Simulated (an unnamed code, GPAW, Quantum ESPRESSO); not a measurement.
# Bands by layer and vacuum level of bilayer T-SnBr2, part 2 of 3

Wanted: the bands by layer, the work function or ionisation potential, and valence spectra of bilayer T-SnBr2. Spin–orbit coupling is left out of the bands unless a step names it.

unnamed code, Quantum ESPRESSO 7.5 and GPAW 26.7.0; DFT, LDA, plane-wave PAW, default files, scalar-relativistic (the session's first sound run).

So far, gap on the k-mesh (eV): step 2 (the crystal that the slab is cut from) 1.75.

## 4. Layer-resolved bands, DOS and potential (continued)

The intensity has structure finer than the step of the table below, so its rows give means over 2 eV, whole bins alone (the curve runs from -22.7 to 1.46 eV). Peaks (eV: height): Br K-beta valence -2.3: 100.0; Br K-beta valence, E along x -2.5: 97.2; Br K-beta valence, E along y -2.5: 97.2; Br K-beta valence, E along z -2.1: 108; Br L3-N1 -14.3: 99.7.

Shapes are the site's partial DOS without matrix elements, which overweights lines from ligand s bands. The intensity by emission energy less the core level's binding energy, zero at the valence-band maximum; means over each step; values in % of the unpolarised maximum:

```csv
emission energy less the core level's binding energy (eV),Br K-beta valence,"Br K-beta valence, E along x","Br K-beta valence, E along y","Br K-beta valence, E along z",Br L3-N1
-20,0.914,0.915,0.915,0.914,2.11
-18,1.11,1.11,1.11,1.12,4.97
-16,1.51,1.49,1.49,1.55,26.0
-14,2.12,2.10,2.10,2.18,69.4
-12,3.08,3.10,3.10,3.04,11.6
-10,5.32,5.43,5.43,5.10,3.39
-8,12.0,12.5,12.5,11.0,2.29
-6,25.7,26.3,26.3,24.7,2.76
-4,65.3,66.5,66.5,62.9,1.92
-2,91.5,87.3,87.3,99.7,1.44
0,45.0,44.1,44.1,46.8,0.634
```

Window up to 7.1 eV. Shell moments, by row:

```csv
element,shell,occupied states an atom,centre of occupied part (eV),rms width of occupied part (eV),centre up to the window's top (eV),rms width up to the window's top (eV)
Br,4s,1.89,-13.98,2.064,-13.09,4.299
Br,4p,5.297,-2.603,1.562,-1.904,2.482
Sn,5s,1.981,-5.264,3.313,-5.228,3.362
Sn,5p,1.552,-5.425,4.46,1.096,4.617
Sn,4d,9.999,-20.82,0.5875,-20.82,0.6006
```

Table of broadened DOS, unweighted empty DOS by E, zero at the valence-band maximum; read off at these points:

```csv
E (eV),"broadened DOS, unweighted empty DOS (states/eV/cell)"
-0.94,0
-0.54,0
-0.24,0
-0.04,0
0.16,0
0.46,8.9e-6
0.86,0.00365
1.16,0.0500
1.56,0.232
1.86,0.651
2.26,1.78
2.56,2.57
2.96,4.94
3.16,5.41
3.26,5.19
3.66,5.08
3.96,7.35
4.06,7.42
4.36,4.69
4.66,1.67
5.06,0.396
5.36,1.16
5.76,2.92
6.06,3.83
6.46,5.20
```

The spectra weight each projected shell by its atomic cross section (Dirac–Hartree–Slater) and angular factor, for linear light with the analyser at 0° from the polarisation. Broadening, on top of any smearing of the DOS itself: a Gaussian of 0.45 eV and a Lorentzian of 0.1 eV plus 0.03 times the binding energy (full widths), Fermi edge at 77 K. Each atom is damped by exp[−depth/(λ cos θ)], θ = 75° from the normal, λ from the universal curve. Curves are cut 10 eV under the photon energy, above any shell that the free atom's threshold puts out of reach, or at the lower edge of the window: 11.2 eV at 21.2 eV, 22.8 eV at 40.8 eV, 22.8 eV at 1486.7 eV and 22.8 eV at 5950 eV. Dipole terms alone, which is rough above 3 keV; no background, satellites or final-state effects.

Share of each shell in the spectrum's area (%), by photon energy:

```csv
shell,21.2 eV,40.8 eV,1486.7 eV,5950 eV
Br 4s,0.0,5.4,11.5,32.4
Br 4p,97.9,42.9,19.6,21.2
Sn 5s,0.0,1.0,2.8,9.6
Sn 5p,2.1,1.0,1.2,2.4
Sn 4d,0.0,49.6,64.9,34.4
```

Regions along c: top from 14.5 to 20.8 Å, middle from 10.4 to 14.5 Å.

States with weight above 0.08 nearest the zero at K of the zone, within the window kept, -6.9 to 6.0 eV (levels that the program groups as degenerate share a row):

```csv
E (eV),"weight, total","weight, top","weight, middle"
-4.11,2.00,0.48,1.03
-3.62,2.00,0.76,0.47
-3.60,1.00,0.26,0.49
-3.13,1.00,0.29,0.41
-2.33,2.00,0.71,0.58
-1.65,2.00,0.52,0.96
-0.52,1.00,0.33,0.35
0.00,1.00,0.29,0.41
3.62,2.00,0.77,0.46
4.06,1.00,0.29,0.41
```

States with weight above 0.08 nearest the zero at Γ of the zone, within the window kept, -6.9 to 6.0 eV (levels that the program groups as degenerate share a row):

```csv
E (eV),"weight, total","weight, top","weight, middle"
-2.48,1.00,0.21,0.58
-2.41,2.00,0.15,1.70
-2.16,2.00,0.76,0.48
-2.10,2.00,0.96,0.08
-1.98,2.00,0.38,1.25
-1.71,1.00,0.40,0.21
-1.27,1.00,0.41,0.18
-0.49,1.00,0.26,0.48
1.45,1.00,0.32,0.36
1.69,1.00,0.30,0.40
```

States with weight above 0.08 nearest the zero at M of the zone, within the window kept, -6.9 to 6.0 eV (levels that the program groups as degenerate share a row):

```csv
E (eV),"weight, total","weight, top","weight, middle"
-3.04,1.00,0.35,0.30
-2.61,1.00,0.37,0.26
-2.19,1.00,0.34,0.32
-2.09,1.00,0.30,0.39
-1.93,1.00,0.36,0.28
-1.81,1.00,0.23,0.53
-0.70,1.00,0.30,0.40
-0.60,1.00,0.31,0.38
2.55,1.00,0.35,0.30
2.76,1.00,0.30,0.40
```

The largest force component on a free atom is 0.070 eV/Å. The relaxation held a dispersion term that this run leaves out, so the two needn't agree; the term doesn't enter the levels.

## 5. The same cell in Quantum ESPRESSO

This step: DFT, LDA, plane waves, ultrasoft GBRV pseudopotentials, scalar-relativistic (Quantum ESPRESSO 7.5).

The main run's cell is run in Quantum ESPRESSO, with other potentials, to see which digits hang on the program.

The input, scf.in:

```
&control
  calculation = 'scf'
  prefix = 'pes'
  outdir = './tmp'
  pseudo_dir = './pp'
  tprnfor = .true.
/
&system
  ibrav = 0
  nat = 6
  ntyp = 2
  ecutwfc = 40.0
  ecutrho = 200.0
  occupations = 'smearing'
  nbnd = 40
  smearing = 'fd'
  degauss = 0.00147
/
&electrons
  conv_thr = 3.6e-08
  mixing_beta = 0.3
  electron_maxstep = 120
  mixing_mode = 'local-TF'
/
ATOMIC_SPECIES
Br 79.9040 br_lda_v1.4.uspp.F.UPF
Sn 118.7100 sn_lda_v1.4.uspp.F.UPF
CELL_PARAMETERS angstrom
 4.329809838 0.000000000 0.000000000
 -2.164904919 3.749725313 0.000000000
 0.000000000 0.000000000 24.905507494
ATOMIC_POSITIONS crystal
Br 0.333333333 0.666666667 0.675628366
Sn 0.000000000 0.000000000 0.612620571
Br 0.666666667 0.333333333 0.549715015
Br 0.333333333 0.666666667 0.450284986
Sn -0.000000000 -0.000000000 0.387379429
Br 0.666666667 0.333333333 0.324371634
K_POINTS automatic
6 6 1 0 0 0
```

Launch:

```sh
> OMP_NUM_THREADS=1 mpirun -n 4 pw.x -nk 4 -in scf.in > scf.out
```

This step gave:

* free energy: -6861.5855 eV
* Fermi energy: -0.2509 eV
* gap on the k-mesh: 1.448 eV

## 6. Quantum ESPRESSO: planar potential

pp.x writes the bare plus Hartree potential and average.x takes its planar mean, whose flat part in the vacuum is the vacuum level.

The input, pp.in:

```
&inputpp
  prefix = 'pes'
  outdir = './tmp'
  filplot = 'v.dat'
  plot_num = 11
/
```

The input, average.in:

```
1
v.dat
1.0
400
3
3.779
```

Launch:

```sh
> OMP_NUM_THREADS=1 pp.x -in pp.in > pp.out
> OMP_NUM_THREADS=1 average.x < average.in > average.out
```

Numbers from this step:

```
ionisation potential, upper face                                    : 6.193 eV
upper vacuum level less the lowest empty level (Kohn–Sham affinity) : 4.745 eV
ionisation potential, lower face                                    : 6.193 eV
```

The planar mean, electrostatic potential oscillates, so the rows of the table below give means over windows of 1 Å about each position, cut where the curve ends. Its maxima inside the range that stand out by 2 % of the span (Å: eV): 8.0: 7.14, 11.2: 7.07, 12.5: 4.77, 13.7: 7.07, 16.9: 7.14. Its minima: 7.5: 1.46, 9.7: -7.47, 11.8: 1.35, 13.1: 1.35, 15.3: -7.47, 17.4: 1.46.

From the valence-band maximum. The planar mean, electrostatic potential by z; means over each step:

```csv
z (Å),"planar mean, electrostatic potential (eV)"
0,6.19
1,6.19
2,6.19
3,6.19
4,6.19
5,6.19
6,6.12
7,4.52
8,4.32
9,-3.40
10,-5.23
11,3.17
12,3.28
13,3.31
14,2.50
15,-5.68
16,-2.65
17,4.38
18,4.92
19,6.14
20,6.19
21,6.19
22,6.19
23,6.19
24,6.19
```

## 7. Projected DOS and spectra

projwfc.x splits the states by atom and shell, which the spectra need, since each shell has its own cross section.

The input, projwfc.in:

```
&projwfc
  prefix = 'pes'
  outdir = './tmp'
  filpdos = 'pes'
  ngauss = 0
  degauss = 0.00882
  DeltaE = 0.05
  Emin = -30.25
  Emax = 11.75
/
```

Launch:

```sh
> OMP_NUM_THREADS=1 mpirun -n 4 projwfc.x -in projwfc.in > projwfc.out
```

Numbers from this step:

| Property | Result |
| --- | --- |
| gap from the DOS mesh | 1.448 eV |
| share of occupied states in no projected shell | 0.0029 of the occupied states in the window |

The DOS has structure finer than the step of the table below, so its rows give means over 1 eV, whole bins alone (the curve runs from -21.2 to 6.93 eV). Peaks (eV: height): total -20.8: 81.8, -14.3: 17.8, -1.8: 11.1, 4.0: 10.0; Br 4p -3.1: 6.89, -2.2: 10.2, -1.8: 10.7, -0.5: 5.99; Sn 5s -6.9: 5.85, -0.5: 2.39; Sn 5p -3.7: 1.95, 3.0: 5.83, 4.0: 7.01; Br 4s -14.3: 17.0.

Table of DOS by E, zero at the valence-band maximum; means over each step; values in states/eV/cell:

```csv
E (eV),total,Br 4p,Sn 5s,Sn 5p,Br 4s,Sn 4d
-20,0.0451,2.4e-5,0,0,1.8e-5,0.0451
-19,0,0,0,0,0,0
-18,0,0,0,0,0,0
-17,0,0,0,0,0,0
-16,0,0,0,0,0,0
-15,2.34,0.0144,0.0867,0.114,2.12,0.00164
-14,5.66,0.0142,0.0383,0.245,5.35,0.0144
-13,0,0,0,0,0,0
-12,0,0,0,0,0,0
-11,0,0,0,0,0,0
-10,0,0,0,0,0,0
-9,0,0,0,0,0,0
-8,0,0,0,0,0,0
-7,3.18,0.966,2.12,0.00187,0.0810,3.1e-4
-6,0.817,0.236,0.519,7.0e-4,0.0605,9.8e-5
-5,0.0596,0.0424,2.7e-4,0.0163,5.7e-4,0
-4,4.22,3.13,0.0172,1.02,0.0399,0.00135
-3,6.65,5.40,0.0285,1.16,0.0418,0.00259
-2,8.74,8.30,0.0466,0.311,0.0213,0.00900
-1,2.06,1.52,0.473,0.0214,0.00860,6.5e-4
0,2.28,1.58,0.634,0.0220,0.00457,3.2e-4
1,0.0404,4.5e-4,6.3e-5,0.0354,0.00307,0
2,1.08,0.121,0.00139,0.854,0.0559,0
3,4.45,0.822,0.00195,3.26,0.126,1.3e-4
4,5.99,1.48,0.00120,4.17,0.0530,8.3e-5
5,0.750,0.141,8.8e-4,0.286,0.00307,0
6,3.84,0.0276,0.00258,0.0310,7.2e-4,1.1e-4
```

Simulated valence spectra by photon energy, shown to 13 eV, since a deeper line would dwarf them at some energies; the 100 % can be that line's tail at the edge; this run's widths, added to any smearing of the DOS itself: Gaussian 0.1 eV, Lorentzian 0.1 eV plus 0.05 an eV of depth. The intensity by binding energy, zero at the valence-band maximum; values in % of the maximum within 13 eV:

```csv
binding energy (eV),21.2 eV,60 eV,150 eV,1486.7 eV,5414.7 eV
-1.0,0.935,6.58,1.25,1.48,1.63
-0.5,1.64,7.68,2.14,2.35,2.73
0.0,8.45,16.8,11.4,11.1,14.6
0.5,52.4,75.3,72.0,67.9,92.4
1.0,10.5,18.6,12.7,12.6,15.2
1.5,47.0,48.4,46.5,48.1,48.5
2.0,94.1,93.2,93.7,94.3,94.4
2.5,77.3,79.2,77.9,78.9,80.8
3.0,68.5,70.2,68.9,72.3,76.5
3.5,54.0,58.0,54.7,58.4,63.2
4.0,31.6,38.1,32.2,35.0,38.2
4.5,13.0,22.1,13.8,15.2,16.9
5.0,3.37,14.8,4.66,5.08,6.33
5.5,2.25,15.7,4.59,4.65,6.94
6.0,3.49,23.4,10.8,9.49,17.4
6.5,11.0,55.1,38.4,31.9,63.3
7.0,9.97,50.4,33.3,28.0,55.2
7.5,2.12,22.1,6.99,6.52,11.6
8.0,0.930,19.1,3.24,3.47,5.36
8.5,0.574,19.4,2.28,2.73,3.81
9.0,0.409,20.5,1.99,2.54,3.34
9.5,0.314,22.1,1.96,2.57,3.30
10.0,0.253,24.2,2.11,2.74,3.54
10.5,0.209,26.7,2.42,3.05,4.04
11.0,0.177,29.8,2.96,3.53,4.88
11.5,-,33.7,3.84,4.26,6.23
12.0,-,38.9,5.37,5.44,8.54
12.5,-,46.2,8.25,7.54,12.8
```

Spectra as before, but with a recipe of its own (widths, and in some runs the light), which changes peak heights and what is resolved: Gaussian 0.1 eV, Lorentzian 0.1 eV plus 0.05 times the binding energy, linear light, analyser at 30°, emission 30° from the normal, Fermi edge at 300 K; some photon energies differ too.

## 8. Quantum ESPRESSO: bands

The bands are solved at chosen points on the fixed potential, and their plane-wave coefficients give each state's share by layer.

bands.in, as its differences from scf.in of step 5:

```diff
@@ -1,3 +1,3 @@
 &control
-  calculation = 'scf'
+  calculation = 'bands'
   prefix = 'pes'
@@ -5,3 +5,3 @@
   pseudo_dir = './pp'
-  tprnfor = .true.
+  verbosity = 'high'
 /
@@ -23,2 +23,3 @@
   mixing_mode = 'local-TF'
+  diago_full_acc = .true.
 /
@@ -38,3 +39,12 @@
 Br 0.666666667 0.333333333 0.324371634
-K_POINTS automatic
-6 6 1 0 0 0
+K_POINTS crystal
+48
+ 0.33333333 0.33333333 0.00000000 1
+ 0.31666667 0.31666667 0.00000000 1
+ 0.30000000 0.30000000 0.00000000 1
+ 0.28333333 0.28333333 0.00000000 1
+ 0.26666667 0.26666667 0.00000000 1
+ 0.25000000 0.25000000 0.00000000 1
+ ! [... 40 more points ...]
+ 0.36666667 0.26666667 0.00000000 1
+ 0.35000000 0.30000000 0.00000000 1
```

Launch:

```sh
> OMP_NUM_THREADS=1 mpirun -n 4 pw.x -nk 4 -in bands.in > bands.out
```

A(k,E), total over k along the path and E. Zero: valence-band maximum.

Values in eV⁻¹, 12 rows by 16 columns, each cell a mean:
```
0.4 0.8 1.3 1.7 1.8 1.7 1.7 1.7 1.8 1.8 1.4 1.3 1.3 1.2 1.0 0.5
2.0 1.7 1.4 0.8 0.4 0.3 0.4 0.3 0.4 0.5 1.3 2.2 2.4 2.2 2.0 2.0
2.9 3.2 3.1 2.8 2.5 2.4 2.3 2.4 2.6 2.9 2.4 1.6 1.4 1.8 2.8 2.9
0.3 0.4 0.8 1.7 2.2 1.7 1.3 1.4 1.9 1.8 1.6 1.5 1.5 1.3 0.5 0.3
0.2 0.2 0.2 0.2 0.4 1.1 1.5 1.4 0.7 0.3 0.3 0.2 0.2 0.2 0.2 0.2
0.9 0.8 0.7 0.6 0.5 0.4 0.4 0.4 0.4 0.6 0.5 0.4 0.3 0.4 0.7 0.9
1.2 1.3 1.5 1.6 1.8 1.9 1.7 1.8 1.9 1.7 1.6 1.7 1.7 1.7 1.4 1.2
2.6 2.6 2.8 3.3 4.0 5.0 6.1 5.6 4.2 3.5 3.3 3.3 3.2 3.1 2.8 2.6
2.4 2.9 3.3 3.5 3.7 3.2 2.3 2.7 3.7 3.8 3.5 3.2 3.2 3.0 2.6 2.4
3.2 2.8 2.2 1.5 0.7 0.3 0.3 0.3 0.5 1.1 1.6 1.8 1.8 2.2 2.8 3.2
0.3 0.3 0.3 0.2 0.2 0.2 0.2 0.2 0.2 0.2 0.3 0.4 0.4 0.4 0.4 0.4
0.6 0.7 0.9 1.3 1.4 1.5 1.5 1.5 1.5 1.4 1.1 0.7 0.6 0.6 0.6 0.6
```
Columns: k along the path (Å⁻¹) from 0 to 2.29; rows upwards: E (eV) from -6.70 to 6.21.

Peaks of A(k,E) at the labelled points: for each region the eleven nearest the zero at most, each over 6 % of that point's highest, and the highest may be left out; weight and spread sum the levels within three half widths or 0.3 eV, so near peaks share levels. Peaks of the spectral function, the first 40 of 77 rows:

```csv
point,weight on,E (eV),A (1/eV),weight near the peak,rms spread of levels (eV)
K,total,-4.1,4.019,5,0.244
K,total,-3.62,5.578,6,0.336
K,total,-3.18,2.754,4,0.206
K,total,-2.32,3.727,2,0
K,total,-1.64,3.619,2,0
K,total,-0.52,1.994,2,0.259
K,total,0,1.926,2,0.259
K,total,3.64,4.089,5,0.236
K,total,4.12,6.013,6,0.259
K,top,-4.08,1.059,1.506,0.232
K,top,-3.62,1.842,1.801,0.318
K,top,-2.32,1.286,0.71,0
K,top,-1.66,0.981,0.524,0
K,top,-0.52,0.639,0.619,0.258
K,top,-0.02,0.571,0.619,0.258
K,top,3.64,1.523,1.8,0.24
K,top,4.12,2.048,2.098,0.262
K,middle,-4.1,1.907,1.989,0.251
K,middle,-3.62,1.893,2.397,0.358
K,middle,-3.16,1.051,1.369,0.216
K,middle,-2.32,1.155,0.581,0
K,middle,-1.64,1.658,0.953,0
K,middle,-0.5,0.716,0.763,0.258
K,middle,0,0.784,0.763,0.258
K,middle,3.66,1.045,1.4,0.224
K,middle,4.12,1.918,1.805,0.246
Γ,total,-6.26,2.841,2,0.075
Γ,total,-2.12,10.16,10,0.224
Γ,total,-1.32,2.756,2,0.217
Γ,total,-0.5,1.992,1,0
Γ,total,1.6,2.546,2,0.118
Γ,total,3.16,4.911,4,0.114
Γ,total,5.64,3.215,2,0.042
Γ,top,-6.26,1.099,0.777,0.075
Γ,top,-2.12,3.39,2.853,0.201
Γ,top,-1.3,1.02,0.808,0.217
Γ,top,-0.5,0.553,0.263,0
Γ,top,1.52,0.795,0.618,0.118
Γ,top,3.18,1.936,1.585,0.114
Γ,top,5.64,1.149,0.729,0.042
```

Levels are drawn here with a half width of 0.2 eV, so heights of A(k,E) don't compare between steps with other widths.

[end of part 2 of 3]

[Logs are printed without paths, hosts, clocks, repeated set-up lines and the standing remarks that a program may print on its own settings, such as how far it seeks lower states.]

[Hosts, paths, dates, database ids (printed as entryN), source tags and the programs' standing remarks are cut or masked in the printed files.]

[Maps of the electrostatic potential energy from the unnamed code leave out the sawtooth potential of an applied field or a dipole correction, so their vacuum need not be flat; work functions include it.]
